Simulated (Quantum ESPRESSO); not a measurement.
Computed results, one entry a study.

```json
{"subject": "KMgH3 (Pm-3m): zone-centre phonons", "lattice_ang": [[3.9139, 0.0, 0.0], [0.0, 3.9139, 0.0], [0.0, 0.0, 3.9139]], "atoms": [["K", 0.0, 0.0, 0.0], ["Mg", 0.5, 0.5, 0.5], ["H", 0.0, 0.5, 0.5], ["H", 0.5, 0.0, 0.5], ["H", 0.5, 0.5, 0.0]], "method": "DFT LDA, scalar-relativistic, plane waves, PseudoDojo norm-conserving pseudopotentials", "program": "Quantum ESPRESSO 7.5", "settings_of_one_run": "cutoff 92 Ry, 8×8×8 k-mesh, fixed occupations, response threshold 1.00e-18, field response on, q point (0, 0, 0)", "notes": "These are harmonic frequencies at zero temperature: anharmonic shifts and linewidths and thermal expansion are left out.", "results": {"space_group_after_relaxation": "Pm-3m", "volume_per_atom": "12.0 Å³", "gap_on_the_k_mesh": "2.33 eV", "highest_optical_zone_centre_mode_no_lo_to_term": "1271 cm⁻¹", "lowest_optical_zone_centre_mode": "196.3 cm⁻¹", "highest_mode_moved_by_the_lo_to_term": "1366 cm⁻¹", "mean_high_frequency_dielectric_constant": "3.81", "largest_born_charge_in_size_third_of_the_trace": "1.84 e", "mean_static_dielectric_constant": "8.99", "imaginary_optical_modes_at_the_zone_centre_no_q_mesh_in_this_session": "none"}}
```

Measured cost of this study's runs, whether or not they are used above (LDA, KMgH3, 5 atoms), on shared hosts:

| program | run | k-mesh | cutoff | hardware | runs | wall time |
| --- | --- | --- | --- | --- | --- | --- |
| Quantum ESPRESSO's pw.x | SCF | 4×4×4 | 92 Ry | 4 MPI ranks of Intel Xeon at 2.70GHz | 1 | 6 s |
| Quantum ESPRESSO's pw.x | cell relaxation | 6×6×6 | 110 Ry | 4 MPI ranks of Intel Xeon at 2.70GHz | 1 | 60 s |
| Quantum ESPRESSO's pw.x | SCF | 8×8×8 | 92 Ry | 4 MPI ranks of Intel Xeon at 2.70GHz | 1 | 16 s |
| Quantum ESPRESSO's ph.x | phonons by linear response | 8×8×8 | 92 Ry | 4 MPI ranks of Intel Xeon at 2.70GHz | 1 | 8.8 min |
| Quantum ESPRESSO's dynmat.x | zone-centre modes, IR and Raman | 8×8×8 | 92 Ry | 1 thread of Intel Xeon at 2.70GHz | 2 | 0.73 s each |
| Quantum ESPRESSO's dynmat.x | zone-centre modes, IR and Raman (altered settings) | 8×8×8 | 92 Ry | 1 thread of Intel Xeon at 2.70GHz | 1 | 0.68 s |

Each time is that of one step. Some steps read the files of earlier runs, which need not all be listed here.

[Host names and launcher messages were left out of these logs when they were recorded.]

[Logs are printed without paths, hosts, clocks, repeated set-up lines and the standing remarks that a program may print on its own settings, such as how far it seeks lower states.]

[Hosts, paths, dates, database ids (printed as entryN), source tags and the programs' standing remarks are cut or masked in the printed files.]
